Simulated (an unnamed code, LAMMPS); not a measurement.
# Glassy 63SiO2-14B2O3-11Na2O-11CaO (mol %) (111 atoms): a short ab initio trajectory

How do the atoms of glassy 63SiO2-14B2O3-11Na2O-11CaO (mol %) (111 atoms) move, and what local order do they keep?

Calculated with the unnamed code; Kohn-Sham DFT, PBE, PAW (set soft_2), plane waves.

This is a report of a sequence of runs, with most program output left out.

### 1. The starting structure

The cell holds 111 atoms: 22 Si, 10 B, 8 Na, 4 Ca and 67 O. Cell: a = 11.219 Å, b = 11.219 Å, c = 11.219 Å, α = 90.0°, β = 90.0°, γ = 90.0°. 111 atoms (22 Si, 10 B, 8 Na, 4 Ca, 67 O) placed at random at 2.33 g/cm³, melted at 3000 K for 20 ps at fixed volume with the Buckingham and Coulomb pair potential of Guillot and Sator (Geochim. Cosmochim. Acta 71, 1249 (2007)) with the boron terms of Wang et al. (J. Non-Cryst. Solids 498, 294 (2018)). Quenched from 3000 K to 300 K at 300 K/ps and fixed volume, held 10 ps at zero pressure.

What the set-up can't give: The quench rate of 300 K/ps is orders of magnitude faster than experiment, which tends to freeze in extra defects. The network of bonds at the start is that of the classical potential that made the cell, and needn't be the one that DFT or experiment would give. Sampling is at Γ alone, for a cell whose shortest periodic width is 11 Å.

### 2. How the cell was made

A classical potential makes the cell.

This step: classical MD, Buckingham and Coulomb pair potential of Guillot and Sator (Geochim. Cosmochim. Acta 71, 1249 (2007)) with the boron terms of Wang et al. (J. Non-Cryst. Solids 498, 294 (2018)) (LAMMPS 22 Jul 2025 - Update 4).

Contents of in.lmp:

```
# melt-quench of Si22B10Na8Ca4O67
units metal
atom_style charge
boundary p p p
region box block 0 11.5178 0 11.5178 0 11.5178
create_box 5 box
mass 1 28.0850   # Si
mass 2 10.8100   # B
mass 3 22.9898   # Na
mass 4 40.0780   # Ca
mass 5 15.9990   # O
create_atoms 1 random 22 97816 NULL overlap 1.5 maxtry 2000
create_atoms 2 random 10 97823 NULL overlap 1.5 maxtry 2000
create_atoms 3 random 8 97830 NULL overlap 1.5 maxtry 2000
create_atoms 4 random 4 97837 NULL overlap 1.5 maxtry 2000
create_atoms 5 random 67 97844 NULL overlap 1.5 maxtry 2000
pair_style buck/coul/long 9.0
pair_coeff * * 0.0 1.0 0.0
pair_coeff 1 5 50306.10 0.161 46.2978   # Si-O
pair_coeff 2 5 206941.81 0.124 35.0018   # B-O
pair_coeff 3 5 120303.80 0.17 0   # Na-O
pair_coeff 4 5 155667.70 0.178 42.2597   # Ca-O
pair_coeff 5 5 9022.79 0.265 85.0921   # O-O
pair_coeff 2 2 484.40 0.35 0.0   # B-B
pair_coeff 1 2 337.70 0.29 0.0   # Si-B
set type 1 charge 1.89
set type 2 charge 1.4175
set type 3 charge 0.4725
set type 4 charge 0.945
set type 5 charge -0.945
kspace_style pppm 1.0e-4
neigh_modify delay 0 every 1 check yes
thermo_style custom step time temp pe press density
thermo_modify norm yes
# [... 17 lines left out ...]
fix md all nvt temp 3000 300 0.1
run 9000 post no
unfix md
thermo 3333
fix md all npt temp 300 300 0.1 iso 0 0 1
run 10000 post no
unfix md
write_dump all custom glass.dump id type xs ys zs modify sort id
```

Launch:

```sh
lmp -in in.lmp -log none -nocite
```

### 3. Single point at the start

A single point comes first, to see the forces before anything moves.

Contents of input.yaml:

```yaml
crystal:
  lattice:
    - [11.21943, 0.0, 0.0]
    - [0.0, 11.21943, 0.0]
    - [0.0, 0.0, 11.21943]
  atoms:
    - { symbol: Si, position: [0.39448, 0.40144, 0.94492] }
    - { symbol: Si, position: [0.49863, 0.25684, 0.56898] }
    - { symbol: Si, position: [0.3228, 0.86343, 0.25094] }
    - { symbol: Si, position: [0.08511, 0.77873, 0.59896] }
    - { symbol: Si, position: [0.33342, 0.92484, 0.91522] }
    - { symbol: Si, position: [0.88516, 0.77324, 0.2642] }
    - { symbol: Si, position: [0.43192, 0.00242, 0.66097] }
    - { symbol: Si, position: [0.70829, 0.95921, 0.15208] }
    - { symbol: Si, position: [0.45587, 0.08659, 0.17888] }
    - { symbol: Si, position: [0.11755, 0.34265, 0.30885] }
    - { symbol: Si, position: [0.50468, 0.62014, 0.83372] }
    - { symbol: Si, position: [0.85059, 0.97655, 0.93147] }
    - { symbol: Si, position: [0.29982, 0.37368, 0.69383] }
    - { symbol: Si, position: [0.00886, 0.1215, 0.42169] }
    - { symbol: Si, position: [0.90239, 0.71908, 0.98321] }
    - { symbol: Si, position: [0.13579, 0.59788, 0.9251] }
    - { symbol: Si, position: [0.62768, 0.38536, 0.8305] }
    - { symbol: Si, position: [0.3941, 0.44686, 0.19829] }
    - { symbol: Si, position: [0.8099, 0.46961, 0.02437] }
    - { symbol: Si, position: [0.19202, 0.10124, 0.64491] }
    - { symbol: Si, position: [0.10849, 0.50712, 0.54042] }
    - { symbol: Si, position: [0.7066, 0.61218, 0.42046] }
    - { symbol: B, position: [0.63314, 0.52881, 0.20947] }
    - { symbol: B, position: [0.1138, 0.01881, 0.8861] }
    - { symbol: B, position: [0.28569, 0.65858, 0.1235] }
    - { symbol: B, position: [0.35299, 0.26006, 0.35281] }
    - { symbol: B, position: [0.04952, 0.36678, 0.04624] }
    - { symbol: B, position: [0.09624, 0.89178, 0.37641] }
    - { symbol: B, position: [0.27191, 0.71385, 0.75587] }
    - { symbol: B, position: [0.55097, 0.8212, 0.99223] }
    - { symbol: B, position: [0.54566, 0.72572, 0.3064] }
    - { symbol: B, position: [0.76675, 0.07675, 0.40245] }
    - { symbol: Na, position: [0.64827, 0.2928, 0.28312] }
    - { symbol: Na, position: [0.52914, 0.58267, 0.58132] }
    - { symbol: Na, position: [0.40688, 0.7982, 0.52005] }
    - { symbol: Na, position: [0.80383, 0.38187, 0.54184] }
    - { symbol: Na, position: [0.90205, 0.59133, 0.69792] }
    - { symbol: Na, position: [0.73933, 0.83461, 0.65075] }
    - { symbol: Na, position: [0.01849, 0.27363, 0.76821] }
    - { symbol: Na, position: [0.08939, 0.88679, 0.11498] }
    - { symbol: Ca, position: [0.24259, 0.18476, 0.1016] }
    - { symbol: Ca, position: [0.56424, 0.12446, 0.85687] }
    - { symbol: Ca, position: [0.72563, 0.11126, 0.63072] }
    - { symbol: Ca, position: [0.91493, 0.18501, 0.15027] }
    - { symbol: O, position: [0.62538, 0.26987, 0.50805] }
    - { symbol: O, position: [0.72175, 0.39848, 0.9326] }
    - { symbol: O, position: [0.24917, 0.23398, 0.68134] }
    - { symbol: O, position: [0.44019, 0.12363, 0.0416] }
    - { symbol: O, position: [0.34042, 0.37958, 0.07693] }
    - { symbol: O, position: [0.01529, 0.81079, 0.30776] }
    - { symbol: O, position: [0.56585, 0.73093, 0.90766] }
    - { symbol: O, position: [0.09636, 0.13269, 0.5375] }
    - { symbol: O, position: [0.34291, 0.00157, 0.20516] }
    - { symbol: O, position: [0.23271, 0.46807, 0.60736] }
    - { symbol: O, position: [0.0644, 0.01947, 0.33428] }
    - { symbol: O, position: [0.22536, 0.7743, 0.64978] }
    - { symbol: O, position: [0.67159, 0.01935, 0.45674] }
    - { symbol: O, position: [0.29447, 0.39286, 0.83829] }
    - { symbol: O, position: [0.82148, 0.68087, 0.3526] }
    - { symbol: O, position: [0.59784, 0.70651, 0.41631] }
    - { symbol: O, position: [0.00476, 0.24965, 0.34658] }
    - { symbol: O, position: [0.13765, 0.04176, 0.76709] }
    - { symbol: O, position: [0.7752, 0.11772, 0.28704] }
    - { symbol: O, position: [0.07266, 0.25225, 0.98714] }
    - { symbol: O, position: [0.26862, 0.78044, 0.14817] }
    - { symbol: O, position: [0.66714, 0.49975, 0.33717] }
    - { symbol: O, position: [0.04215, 0.70811, 0.95909] }
    - { symbol: O, position: [0.34646, 0.58738, 0.20217] }
    - { symbol: O, position: [0.07372, 0.46941, 0.9687] }
    - { symbol: O, position: [0.99562, 0.00073, 0.92856] }
    - { symbol: O, position: [0.44838, 0.80402, 0.2873] }
    - { symbol: O, position: [0.12021, 0.4474, 0.40449] }
    - { symbol: O, position: [0.43895, 0.87778, 0.99627] }
    - { symbol: O, position: [0.78445, 0.88211, 0.25103] }
    - { symbol: O, position: [0.07692, 0.64498, 0.53683] }
    - { symbol: O, position: [0.8507, 0.58803, 0.94637] }
    - { symbol: O, position: [0.50745, 0.32343, 0.89446] }
    - { symbol: O, position: [0.67899, 0.28997, 0.7364] }
    [... 27 atom lines left out ...]
    - { symbol: O, position: [0.74884, 0.58078, 0.55338] }
    - { symbol: O, position: [0.87488, 0.08795, 0.46683] }
    - { symbol: O, position: [0.21615, 0.86677, 0.35011] }
    - { symbol: O, position: [0.50677, 0.12485, 0.64299] }
    - { symbol: O, position: [0.21349, 0.00398, 0.96062] }
    - { symbol: O, position: [0.53676, 0.44956, 0.1751] }
kpoints:
  mp_grid: { grid: [1, 1, 1] }
hamiltonian:
  xc: pbe
scf:
  occupations: { method: fixed }
output:
  forces: true
```

Launch:

```sh
dft run input.yaml --threads 4 --pin off --max-ram 8192MiB --backend cpu --events-out ev --progress --plain --runs-dir out
```

It took 14 s on 4 threads of Arm Neoverse V2, shared host; peak memory 1.8 GiB; 52 s of CPU time.

The run gave:

| Item | Value |
| --- | --- |
| free energy | -72830.7512 eV |
| free energy per atom | -656.1329 eV/atom |
| SCF cycles | 10 |
| r.m.s. force component | 1.115 eV/Å |
| longest force | 4.844 eV/Å |
| Fermi energy | 4.683 eV |

The r.m.s. force component of 1.1 eV/Å sets the starting point.

Neighbours are counted within 2.08 Å (O-Si), 1.83 Å (O-B), 3.08 Å (O-Na), 2.83 Å (O-Ca).

Length of the force by element and coordination:

```tsv
element	coordination	atoms	mean length of the force (eV/Å)	spread	least	most
B	all	10	2.17	0.689	0.87	3.18
B	3	5	2.19	0.869	0.87	3.18
B	4	5	2.14	0.440	1.39	2.70
Ca	all	4	1.06	0.365	0.517	1.48
Ca	5	1	0.517	0	0.517	0.517
Ca	6	2	1.38	0.099	1.29	1.48
Ca	7	1	0.965	0	0.965	0.965
Na	all	8	0.643	0.227	0.331	0.941
Na	3	1	0.439	0	0.439	0.439
Na	4	1	0.858	0	0.858	0.858
Na	5	4	0.652	0.284	0.331	0.941
Na	7	1	0.638	0	0.638	0.638
Na	8	1	0.603	0	0.603	0.603
O	all	67	1.51	0.757	0.391	3.95
O	2	24	1.67	0.910	0.391	3.95
O	3	32	1.37	0.544	0.533	2.66
O	4	10	1.63	0.874	0.767	3.72
O	5	1	1.21	0	1.21	1.21
Si	all	22	2.46	1.13	1.00	4.84
```

### 4. Dynamics at 400 K

A Langevin thermostat couples each atom to a heat bath, at the price of damped dynamics. The time step is 1.0 fs.

Edit input.yaml of step 3 so:

```diff
@@ -15 +15,8 @@
   forces: true
+md:
+  timestep: 1.0
+  n_steps: 214
+  ensemble: nvt_langevin
+  temperature: 400
+  initial_velocities: maxwell_boltzmann
+  seed: 596
```

Run time: 32 min. Hardware: 4 threads; peak memory 2 GiB.

The program notes that it switched symmetry off.

The trajectory, sampled:

```tsv
time (fs)	T (K)	potential (meV/atom)
0.0	396	0.0
14.0	481	-12.3
29.0	437	-9.1
43.0	502	-16.9
57.0	521	-17.7
71.0	462	-21.1
86.0	429	-18.0
100.0	506	-30.1
114.0	463	-26.8
128.0	470	-25.1
143.0	433	-22.6
157.0	413	-24.0
171.0	448	-28.3
185.0	413	-23.1
200.0	430	-27.1
214.0	498	-33.8
```

Mean square displacement from the first frame to the last: Si 0.10 Å², B 0.11 Å², Na 0.60 Å², Ca 0.077 Å², O 0.18 Å².

Mean square displacement against time lag:

```tsv
time lag (fs)	B (Å²)	Ca (Å²)	Na (Å²)	O (Å²)	Si (Å²)
1.0	1.1e-4	3.2e-5	6.2e-5	6.9e-5	4.0e-5
5.0	0.00247	7.7e-4	0.00154	0.00167	9.7e-4
9.0	0.00705	0.00243	0.00493	0.00506	0.00293
14.0	0.0134	0.00564	0.0117	0.0109	0.00619
18.0	0.0175	0.00901	0.0190	0.0160	0.00896
23.0	0.0206	0.0141	0.0304	0.0225	0.0122
27.0	0.0218	0.0188	0.0410	0.0276	0.0145
31.0	0.0226	0.0238	0.0529	0.0325	0.0166
36.0	0.0237	0.0306	0.0693	0.0385	0.0190
40.0	0.0249	0.0361	0.0835	0.0432	0.0210
45.0	0.0267	0.0432	0.102	0.0485	0.0235
49.0	0.0287	0.0488	0.118	0.0523	0.0254
54.0	0.0318	0.0556	0.138	0.0566	0.0276
58.0	0.0346	0.0608	0.154	0.0598	0.0293
62.0	0.0375	0.0658	0.171	0.0630	0.0309
67.0	0.0406	0.0715	0.190	0.0671	0.0330
71.0	0.0429	0.0757	0.206	0.0704	0.0348
76.0	0.0457	0.0806	0.223	0.0746	0.0371
80.0	0.0482	0.0841	0.237	0.0780	0.0388
84.0	0.0510	0.0872	0.249	0.0815	0.0406
89.0	0.0542	0.0907	0.264	0.0859	0.0427
93.0	0.0562	0.0932	0.274	0.0896	0.0444
98.0	0.0582	0.0959	0.287	0.0943	0.0466
102.0	0.0599	0.0976	0.297	0.0982	0.0485
107.0	0.0628	0.0991	0.308	0.103	0.0509
```

Over the second half of 214 fs the temperature averages 447 K with swings of 28 K r.m.s. From first frame to last Na has the largest mean square displacement, 0.60 Å² at the end; the farthest move is 1.02 Å. The run spans 0.21 ps, too short for its means to be equilibrium values.

### 5. Local order late in the run

The g(r) is a mean over the second half; what follows it is taken at the last frame.

Bonds before and after, by the cutoffs listed below:

```tsv
pair	bonds before	bonds after	mean before (Å)	mean after (Å)	spread before (Å)	spread after (Å)
O-Si	88	88	1.639	1.639	0.032	0.049
O-B	35	34	1.444	1.435	0.050	0.094
O-Ca	24	21	2.470	2.398	0.102	0.134
```

Density 2.52 g/cm³, 12.72 Å³ an atom.

Mean of 13 frames. g(r), total and by pair (bins of 0.2 Å):

```tsv
r (Å)	total	O-O	O-Si	O-B	O-Na	O-Ca	Si-Si
1.30	0.68	0.00	0.00	6.28	0.00	0.00	0.00
1.50	1.44	0.00	2.68	7.37	0.00	0.00	0.00
1.70	2.37	0.00	9.75	0.33	0.00	0.00	0.00
1.90	0.01	0.00	0.04	0.02	0.00	0.00	0.00
2.10	0.08	0.01	0.00	0.06	0.47	0.59	0.00
2.30	0.72	0.87	0.00	0.01	3.00	3.29	0.00
2.50	1.12	2.29	0.00	0.01	1.62	2.69	0.00
2.70	1.43	3.04	0.03	0.11	1.29	0.71	0.09
2.90	0.98	1.08	0.27	0.35	0.80	0.74	2.40
3.10	0.82	0.65	0.66	0.66	0.80	0.36	3.16
3.30	0.93	0.69	1.17	1.35	0.55	0.82	0.64
3.50	0.97	0.68	1.14	1.67	0.88	0.70	0.10
3.70	1.01	0.74	1.36	1.60	0.83	0.71	0.36
3.90	1.09	0.71	1.59	1.64	0.96	0.90	0.85
4.10	1.02	0.66	1.48	1.23	1.21	0.79	0.70
4.30	1.06	0.94	1.27	0.73	1.17	1.31	1.07
4.50	0.96	1.04	0.76	0.83	1.18	1.43	1.27
4.70	1.05	1.39	0.71	0.74	1.14	1.16	1.25
4.90	1.06	1.48	0.63	0.71	1.12	1.07	1.21
5.10	1.02	1.21	0.89	0.84	0.90	1.11	1.03
5.30	0.94	0.97	0.97	1.04	0.84	0.87	0.88
5.50	0.95	0.92	1.00	1.09	0.95	0.51	1.27
```

Bonds by pair of elements; cutoffs follow the first minimum of g(r), held within bounds set by covalent radii, and pairs that aren't listed don't count as bonded:

```tsv
pair A-B	cutoff (Å)	bonds	mean length (Å)	spread (Å)	shortest (Å)	B about A	A about B
O-Si	2.16	88	1.64	0.049	1.54	1.31	4
O-B	1.83	34	1.44	0.094	1.26	0.507	3.4
O-Na	3.02	42	2.52	0.238	2.14	0.627	5.25
O-Ca	2.83	21	2.40	0.134	2.16	0.313	5.25
```

The cutoff for O-Na falls short of the minimum of g(r), so counts run low and odd coordinations can be artefacts.

How many atoms have how many bonded neighbours:

```tsv
element	mean	2	3	4	5	6	7
B	3.4	0	6	4	0	0	0
Ca	5.25	0	0	1	1	2	0
Na	5.25	0	1	0	4	2	1
O	2.76	26	32	8	1	0	0
Si	4	0	0	22	0	0	0
```

Bond angles (no mean is given where the spread exceeds 20°):

```tsv
angle	count	mean (°)	spread (°)
O-Si-O	132	109	7.4
O-Na-O	94	-	-
Na-O-Si	47	108	19.7
O-Ca-O	46	-	-
O-B-O	42	114	8.6
```

Oxygen atoms by the number of network formers (Si, P, Ge, B, Al, As, Ga) bound to them:

```tsv
network formers bound to O	O atoms	per cent
0	0	0
1	12	17.9
2	55	82.1
```

Network units: each former by its oxygen neighbours and how many of them bridge to another former:

```tsv
former	O neighbours	bridging O	atoms
Si	4	3	9
Si	4	4	13
B	3	1	1
B	3	3	5
B	4	3	1
B	4	4	3
```

Bond length by coordination (bonds to H left out):

```tsv
element	coordination	atoms	mean bond length (Å)
B	3	6	1.39
B	4	4	1.49
Ca	4	1	2.32
Ca	5	1	2.40
Ca	6	2	2.42
Na	3	1	2.51
Na	5	4	2.50
Na	6	2	2.5
Na	7	1	2.59
O	2	26	1.58
O	3	32	1.94
O	4	8	2.14
O	5	1	2.34
```

Rings of the network by King's shortest-path rule, up to 12 atoms, one path for each pair of neighbours; H, halogens, alkali and alkaline-earth atoms are left out, and the last column divides by all other atoms, bonded or not:

```tsv
ring size (atoms)	rings	per network atom
6	2	0.02
8	4	0.04
10	5	0.051
12	10	0.101
```

First main peaks of g(r), for some of the pairs, lie near 2.6 Å (O-O), 1.6 Å (O-Si), 1.4 Å (O-B), 2.3 Å (O-Na), 2.4 Å (O-Ca) and 3.0 Å (Si-Si). The O-Si-O angle averages 109° with a spread of 7°. 82 % of the oxygens bridge two formers (Si and B) and 18 % are non-bridging. The commonest Si unit has 4 oxygens, 4 of them shared with other formers (13 of 22 atoms). Rings of 12 atoms are the most common (48 % of those counted); sizes run from 6 to 12, where the search stops.

(Part 1 of 2 ends here.)

[Logs are printed without paths, hosts, clocks, repeated set-up lines and the standing remarks that a program may print on its own settings, such as how far it seeks lower states.]

[Hosts, paths, dates, database ids (printed as entryN), source tags and the programs' standing remarks are cut or masked in the printed files.]
